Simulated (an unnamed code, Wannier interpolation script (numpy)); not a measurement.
# ZrIr: Hall response under strain

How sensitive is the Hall response of ZrIr to the lattice?

Method: LDA, plane waves, spinors with spin–orbit coupling; Wannier interpolation on the unnamed code's states.

Most raw output is cut from this account.

**1. Starting point**

Symmetry: Pm-3m, No. 221, cubic system. Conventional cell: a = 3.318 Å, b = 3.318 Å, c = 3.318 Å, α = 90.00°, β = 90.00°, γ = 90.00°. Nearest to Zr lie 8 Ir at 2.87 Å. Nearest to Ir lie 8 Zr at 2.87 Å. Farther neighbours are not listed.

Structure file:

```cif
data_structure
_symmetry_space_group_name_H-M 'Pm-3m'
_symmetry_Int_Tables_number 221
_cell_length_a 3.3180
_cell_length_b 3.3180
_cell_length_c 3.3180
_cell_angle_alpha 90.000
_cell_angle_beta 90.000
_cell_angle_gamma 90.000
_cell_volume 36.53
loop_
_atom_site_label
_atom_site_type_symbol
_atom_site_symmetry_multiplicity
_atom_site_Wyckoff_symbol
_atom_site_fract_x
_atom_site_fract_y
_atom_site_fract_z
_atom_site_occupancy
Zr1 Zr 1 b 0.50000 0.50000 0.50000 1
Ir1 Ir 1 a 0.00000 0.00000 0.00000 1
```

The cell is taken from the Crystallography Open Database. 

**2. SCF on spinors, the unnamed code**

A spin Hall current needs spin–orbit coupling here, so the states are spinors from the start. The run fixes the density and the energy scale for the windows of the Wannier step. A path through the zone is solved too, as a test for the model.

Contents of input.yaml:

```yaml
crystal:
  lattice:
    - [3.318, 0.0, 0.0]
    - [0.0, 3.318, 0.0]
    - [0.0, 0.0, 3.318]
  atoms:
    - { symbol: Zr, position: [0.5, 0.5, 0.5] }
    - { symbol: Ir, position: [0.0, 0.0, 0.0] }
kpoints:
  mp_grid: { grid: [6, 6, 6] }
  band_path:
    path:
      - [0.0, 0.0, 0.0]
      - [0.0, 0.5, 0.0]
      - [0.5, 0.5, 0.0]
      - [0.0, 0.0, 0.0]
      - [0.5, 0.5, 0.5]
      - [0.0, 0.5, 0.0]
    npoints: 15
scf:
  occupations: { method: fermi_dirac, width: 0.05 }
  n_extra_bands: 25
  max_iter: 120
hamiltonian:
  xc: lda
magnetization:
  noncollinear: true
  spin_orbit: true
output:
  write_bands: true
  eigenvalues: true
checkpoint:
  write: ck
```

Started as:

```
$ dft run input.yaml --threads 2 --pin off --max-ram 5120MiB --backend cpu --events-out ev --progress --plain --runs-dir out
```

Elapsed: 22 s, on 2 threads of Arm Neoverse N1, shared host; peak memory 0.46 GiB; 44 s of CPU time.

Numbers from this step:

- Fermi energy: 18.61 eV

The run, held to time reversal, converged; its Fermi energy lies at 18.61 eV on this program's zero.

**3. Wannier functions**

Hall sums need up to millions of k-points, far too many to solve directly. Wannier functions carry the Hamiltonian from a coarse mesh to any point. States in the frozen window are kept exactly on the mesh, and the wide outer window gives the s and p orbitals states to project on.

Trial orbitals: Zr 5s, Zr 5p, Zr 4d, Ir 6s, Ir 6p and Ir 5d (36 spinor functions). The windows are counted from the Fermi energy of the run before: outer to 35.9 eV above it, frozen to 3.0 eV.

input.yaml, the sections that differ from step 2:

```yaml
kpoints:
  mp_grid: { grid: [6, 6, 6] }
checkpoint:
  read: ck
output:
  wannier:
    kmesh: [4, 4, 4]
    projections:
      - { species: Zr, l: s, shell: 5 }
      - { species: Zr, l: p, shell: 5 }
      - { species: Zr, l: d, shell: 4 }
      - { species: Ir, l: s, shell: 6 }
      - { species: Ir, l: p, shell: 6 }
      - { species: Ir, l: d, shell: 5 }
    seedname: w
    disentanglement: { window: [10.47, 54.48], frozen_window: [10.47, 21.61] }
# crystal, scf, hamiltonian, magnetization: as in step 2
```

The job ended after 47 s (2 threads; peak memory 0.7 GiB; 90 s of CPU time).

The run warns that some states missed the solver's threshold; the test on the path below shows whether that reached the model.

The run wrote the overlaps, projections and energies for the next step.

**4. Interpolation on dense meshes**

Now the model is summed over the zone. Several meshes show the convergence; the finer ones use the symmetry of the state to skip equivalent points.

A script picks the subspace from the projections, lowers the spread by a short descent, and takes spin and orbital operators from the orthonormalised projections. Pairs of states closer than 0.02 eV are damped in the spin and orbital sums (the key broadening serves the optics alone). Meshes are rounded to multiples of the Wannier mesh, and the results are averaged over the point group, which imposes its zeros and equalities. The tops of the windows are set anew from the energies on the Wannier mesh. 

Contents of berry.in:

```
seed = w
model = projections
fermi_energy = 18.60597
temperature = 300
threads = 2
electrons = 13
meshes = 20 20 20  44 44 44  64 64 64
reduce_mesh = true
outer_window = 10.47 53.32
frozen_window = 10.47 21.61
subspace_iterations = 15
spread_steps = 150
start = atomic
broadening = 0.2
bands_file = bands.tsv
path = 0 0 0  0 0.5 0  0.5 0.5 0  0 0 0  0.5 0.5 0.5  0 0.5 0
check_window = 1.5
```

Started as:

```
$ python berry.py berry.in
```

The job ended after 72 s (2 threads; peak memory 0.34 GiB).

Counting electrons on the dense mesh moves the Fermi energy by +151 meV from the typed one; the mesh and smearing of the self-consistent run and the miss of the model all enter. All sums of the script use the moved value.

The model follows the run's bands within 1.5 eV of the Fermi energy to 19 meV r.m.s. and 79 meV at worst, inside the 50 and 400 meV that were set as limits.

On the meshes from coarse to fine the spin Hall component z:xy at 300 K reads 590, 601 and 601 (hbar/e) S/cm. The last step changes it by under 1 %, so at the Fermi energy the sum has settled for this model.

T = 300 K, mesh [64, 64, 64]. Table of spin Hall conductivity, z:xy = x:yz = y:zx by shift of the Fermi energy, zero at the neutral filling:

| shift of the Fermi energy (eV) | spin Hall conductivity, z:xy = x:yz = y:zx ((hbar/e) S/cm) |
| --- | --- |
| -1.50 | 329 |
| -1.40 | 317 |
| -1.35 | 313 |
| -1.25 | 310 |
| -1.20 | 311 |
| -1.10 | 320 |
| -1.00 | 343 |
| -0.95 | 362 |
| -0.85 | 426 |
| -0.75 | 546 |
| -0.70 | 641 |
| -0.60 | 973 |
| -0.55 | 1147 |
| -0.45 | 1202 |
| -0.35 | 985 |
| -0.30 | 897 |
| -0.20 | 767 |
| -0.10 | 666 |
| -0.05 | 628 |
| 0.00 | 601 |
| 0.05 | 580 |
| 0.10 | 567 |
| 0.20 | 550 |
| 0.30 | 541 |
| 0.35 | 534 |
| 0.45 | 522 |
| 0.55 | 502 |
| 0.60 | 486 |
| 0.70 | 399 |
| 0.75 | 369 |
| 0.85 | 394 |
| 0.95 | 455 |
| 1.00 | 508 |
| 1.10 | 659 |
| 1.20 | 835 |
| 1.25 | 921 |
| 1.35 | 820 |
| 1.40 | 676 |
| 1.50 | 439 |

**5. Self-consistent run, the unnamed code**

The cell is changed (volume strain -0.060, counted from the unstrained cell), and the chain is run anew.

The cell differs from the one that the last finished run ended in (a 3.318 → 3.250 Å, b 3.318 → 3.250 Å, c 3.318 → 3.250 Å).

input.yaml, the sections that differ from step 3:

```yaml
crystal:
  lattice:
    - [3.25026671, 0.0, 0.0]
    - [0.0, 3.25026671, 0.0]
    - [0.0, 0.0, 3.25026671]
  atoms:
    - { symbol: Zr, position: [0.5, 0.5, 0.5] }
    - { symbol: Ir, position: [0.0, 0.0, 0.0] }
kpoints:
  mp_grid: { grid: [7, 7, 7] }
  band_path:
    path:
      - [0.0, 0.0, 0.0]
      - [0.0, 0.5, 0.0]
      - [0.5, 0.5, 0.0]
      - [0.0, 0.0, 0.0]
      - [0.5, 0.5, 0.5]
      - [0.0, 0.5, 0.0]
    npoints: 15
output:
  write_bands: true
  eigenvalues: true
checkpoint:
  write: ck
# scf, hamiltonian, magnetization: as in step 3
```

Started as:

```
$ dft run input.yaml --threads 2 --pin off --max-ram 5120MiB --backend cpu --events-out ev --progress --plain --runs-dir out
```

The job ended after 22 s (2 threads; peak memory 0.45 GiB).

This step gave:

```
Fermi energy : 20.18 eV
```

The run, held to time reversal, converged; its Fermi energy lies at 20.18 eV on this program's zero.

**6. The Wannier set**

The Wannier step is made anew for this run.

Trial orbitals: Zr 5s, Zr 5p, Zr 4d, Ir 6s, Ir 6p and Ir 5d (36 spinor functions). The windows are counted from the Fermi energy of the run before: outer to 37.4 eV above it, frozen to 3.0 eV.

input.yaml, the sections that differ from step 5:

```yaml
kpoints:
  mp_grid: { grid: [7, 7, 7] }
checkpoint:
  read: ck
output:
  wannier:
    kmesh: [4, 4, 4]
    projections:
      - { species: Zr, l: s, shell: 5 }
      - { species: Zr, l: p, shell: 5 }
      - { species: Zr, l: d, shell: 4 }
      - { species: Ir, l: s, shell: 6 }
      - { species: Ir, l: p, shell: 6 }
      - { species: Ir, l: d, shell: 5 }
    seedname: w
    disentanglement: { window: [11.58, 57.56], frozen_window: [11.58, 23.18] }
# crystal, scf, hamiltonian, magnetization: as in step 5
```

Elapsed: 45 s, on 2 threads; peak memory 0.68 GiB; 87 s of CPU time.

The run warns that some states missed the solver's threshold; the test on the path below shows whether that reached the model.

The run wrote the overlaps, projections and energies for the next step.

**7. Sums over the zone**

The script again builds its own model from the overlaps and sums it.

Contents of berry.in:

```
seed = w
model = projections
fermi_energy = 20.18087
temperature = 300
threads = 2
electrons = 13
meshes = 20 20 20  44 44 44  64 64 64
reduce_mesh = true
outer_window = 11.58 56.63
frozen_window = 11.58 23.18
subspace_iterations = 15
spread_steps = 150
start = atomic
l_leaves_out = 2 5  # p shells of the metals
broadening = 0.1
bands_file = bands.tsv
path = 0 0 0  0 0.5 0  0.5 0.5 0  0 0 0  0.5 0.5 0.5  0 0.5 0
check_window = 1.5
```

Started as:

```
$ python berry.py berry.in
```

Wall time 73 s (2 threads); peak memory 0.34 GiB.

The model follows the run's bands within 1.5 eV of the Fermi energy to 22 meV r.m.s. and 97 meV at worst, inside the 50 and 400 meV that were set as limits.

On the meshes from coarse to fine the spin Hall component z:xy at 300 K reads 576, 587 and 589 (hbar/e) S/cm. The last step changes it by under 1 %, so at the Fermi energy the sum has settled for this model.

**8. Self-consistent run, the unnamed code**

The cell is changed (axial strain +0.040, counted from the unstrained cell), and the chain is run anew.

The cell differs from the one that the last finished run ended in (c 3.250 → 3.451 Å; other edges change by under 0.2 %).

input.yaml, the sections that differ from step 6:

```yaml
crystal:
  lattice:
    - [3.25356668, 0.0, 0.0]
    - [0.0, 3.25356668, 0.0]
    - [0.0, 0.0, 3.45072]
  atoms:
    - { symbol: Zr, position: [0.5, 0.5, 0.5] }
    - { symbol: Ir, position: [0.0, 0.0, 0.0] }
kpoints:
  mp_grid: { grid: [7, 7, 6] }
  band_path:
    path:
      - [0.0, 0.0, 0.0]
      - [0.0, 0.5, 0.0]
      - [0.5, 0.5, 0.0]
      - [0.0, 0.0, 0.0]
      - [0.0, 0.0, 0.5]
      - [0.0, 0.5, 0.5]
    npoints: 15
output:
  write_bands: true
  eigenvalues: true
checkpoint:
  write: ck
# scf, hamiltonian, magnetization: as in step 6
```

Started as:

```
$ dft run input.yaml --threads 2 --pin off --max-ram 5120MiB --backend cpu --events-out ev --progress --plain --runs-dir out
```

The job ended after 26 s (2 threads; peak memory 0.5 GiB; 52 s of CPU time).

Read from the output:

| Item | Value |
| --- | --- |
| Fermi energy | 18.80 eV |

The run, held to time reversal, converged; its Fermi energy lies at 18.80 eV on this program's zero.

**9. Wannier functions**

Trial orbitals: Zr 5s, Zr 5p, Zr 4d, Ir 6s, Ir 6p and Ir 5d (36 spinor functions). The windows are counted from the Fermi energy of the run before: outer to 35.9 eV above it, frozen to 3.0 eV.

input.yaml, the sections that differ from step 8:

```yaml
kpoints:
  mp_grid: { grid: [7, 7, 6] }
checkpoint:
  read: ck
output:
  wannier:
    kmesh: [4, 4, 4]
    projections:
      - { species: Zr, l: s, shell: 5 }
      - { species: Zr, l: p, shell: 5 }
      - { species: Zr, l: d, shell: 4 }
      - { species: Ir, l: s, shell: 6 }
      - { species: Ir, l: p, shell: 6 }
      - { species: Ir, l: d, shell: 5 }
    seedname: w
    disentanglement: { window: [10.46, 54.67], frozen_window: [10.46, 21.8] }
# crystal, scf, hamiltonian, magnetization: as in step 8
```

Elapsed: 78 s, on 2 threads; peak memory 0.71 GiB.

The run warns that some states missed the solver's threshold; the test on the path below shows whether that reached the model.

The run wrote the overlaps, projections and energies for the next step.

**10. Berry-phase sums**

Contents of berry.in:

```
seed = w
model = projections
fermi_energy = 18.80202
temperature = 300
threads = 2
electrons = 13
meshes = 16 16 16  36 36 36  56 56 56
reduce_mesh = true
outer_window = 10.46 54.20
frozen_window = 10.46 21.80
subspace_iterations = 15
spread_steps = 150
start = atomic
broadening = 0.2
bands_file = bands.tsv
path = 0 0 0  0 0.5 0  0.5 0.5 0  0 0 0  0 0 0.5  0 0.5 0.5
check_window = 1.5
```

Started as:

```
$ python berry.py berry.in
```

The job ended after 1.8 min (2 threads; peak memory 0.45 GiB).

Counting electrons on the dense mesh moves the Fermi energy by -94 meV from the typed one; the mesh and smearing of the self-consistent run and the miss of the model all enter. All sums of the script use the moved value.

The model follows the run's bands within 1.5 eV of the Fermi energy to 39 meV r.m.s. and 206 meV at worst, inside the 50 and 400 meV that were set as limits.

On the meshes from coarse to fine the spin Hall component z:xy at 300 K reads 799, 842 and 834 (hbar/e) S/cm. The last step changes it by under 1 %, so at the Fermi energy the sum has settled for this model.

**11. The runs together**

| run | spin Hall conductivity ((hbar/e) S/cm) | miss along the path near the Fermi energy, r.m.s. (eV) | core-minutes |
| --- | --- | --- | --- |
| unstrained | 601 | 0.0190 | 4.7 |
| volume strain -0.060 | 589 | 0.0225 | 4.7 |
| axial strain +0.040 | 834 | 0.0389 | 7.1 |

The runs together, line z:xy. The spin Hall conductivity, z:xy by shift of the Fermi energy, zero at the neutral filling; values in (hbar/e) S/cm:

| shift of the Fermi energy (eV) | unstrained | volume strain -0.060 | axial strain +0.040 |
| --- | --- | --- | --- |
| -1.50 | 329 | 311 | 318 |
| -1.40 | 317 | 307 | 290 |
| -1.30 | 311 | 309 | 278 |
| -1.20 | 311 | 319 | 269 |
| -1.10 | 320 | 342 | 269 |
| -1.00 | 343 | 386 | 299 |
| -0.90 | 390 | 462 | 357 |
| -0.80 | 476 | 596 | 426 |
| -0.65 | 785 | 1036 | 546 |
| -0.55 | 1147 | 1284 | 637 |
| -0.45 | 1202 | 1138 | 777 |
| -0.35 | 985 | 939 | 962 |
| -0.25 | 824 | 811 | 1119 |
| -0.15 | 714 | 691 | 1006 |
| -0.05 | 628 | 613 | 869 |
| 0.00 | 601 | 589 | 834 |
| 0.05 | 580 | 570 | 794 |
| 0.15 | 557 | 551 | 767 |
| 0.25 | 546 | 544 | 745 |
| 0.35 | 534 | 544 | 711 |
| 0.45 | 522 | 539 | 670 |
| 0.55 | 502 | 527 | 603 |
| 0.65 | 456 | 515 | 519 |
| 0.80 | 378 | 462 | 464 |
| 0.90 | 419 | 413 | 443 |
| 1.00 | 508 | 429 | 450 |
| 1.10 | 659 | 502 | 528 |
| 1.20 | 835 | 649 | 675 |
| 1.30 | 918 | 762 | 748 |
| 1.40 | 676 | 842 | 845 |
| 1.50 | 439 | 669 | 842 |

The three components z:xy, x:yz and y:zx, in (ħ/e) S/cm:

| run | z:xy | x:yz | y:zx |
| --- | --- | --- | --- |
| unstrained | 601 | 601 | 601 |
| volume strain -0.060 | 589 | 589 | 589 |
| axial strain +0.040 | 834 | 604 | 698 |

**12. Summary of results**

| Item | Value |
| --- | --- |
| spin Hall conductivity z:xy, unstrained | 601 (hbar/e) S/cm |
| spin Hall conductivity z:xy, volume strain -0.060 | 589 (hbar/e) S/cm |
| spin Hall conductivity z:xy, axial strain +0.040 | 834 (hbar/e) S/cm |

The component that moves most, z:xy, spans 589 to 834 (ħ/e) S/cm over the 3 runs whose values stand. Atoms moved with the cell and were not relaxed. The key l_leaves_out is set in some of the runs alone, so the orbital Hall values in their logs rest on different operators. Axial strain changes the main axis by the stated share at fixed volume. Only the intrinsic part is computed; wherever there are carriers, scattering adds side-jump and skew parts of either sign.

[Logs and program files are shortened in this print: banners, set-up blocks, solver, clock and traceback lines can be left out without a mark of their own.]

[Logs are printed without paths, hosts, clocks, repeated set-up lines and the standing remarks that a program may print on its own settings, such as how far it seeks lower states.]

[Hosts, paths, dates, database ids (printed as entryN), source tags and the programs' standing remarks are cut or masked in the printed files.]

[Where a cell is said to come from a database of computed structures, the database is the Materials Project.]

[Lattice constants of own cells that a recipe calls measured were typed without a cited source.]
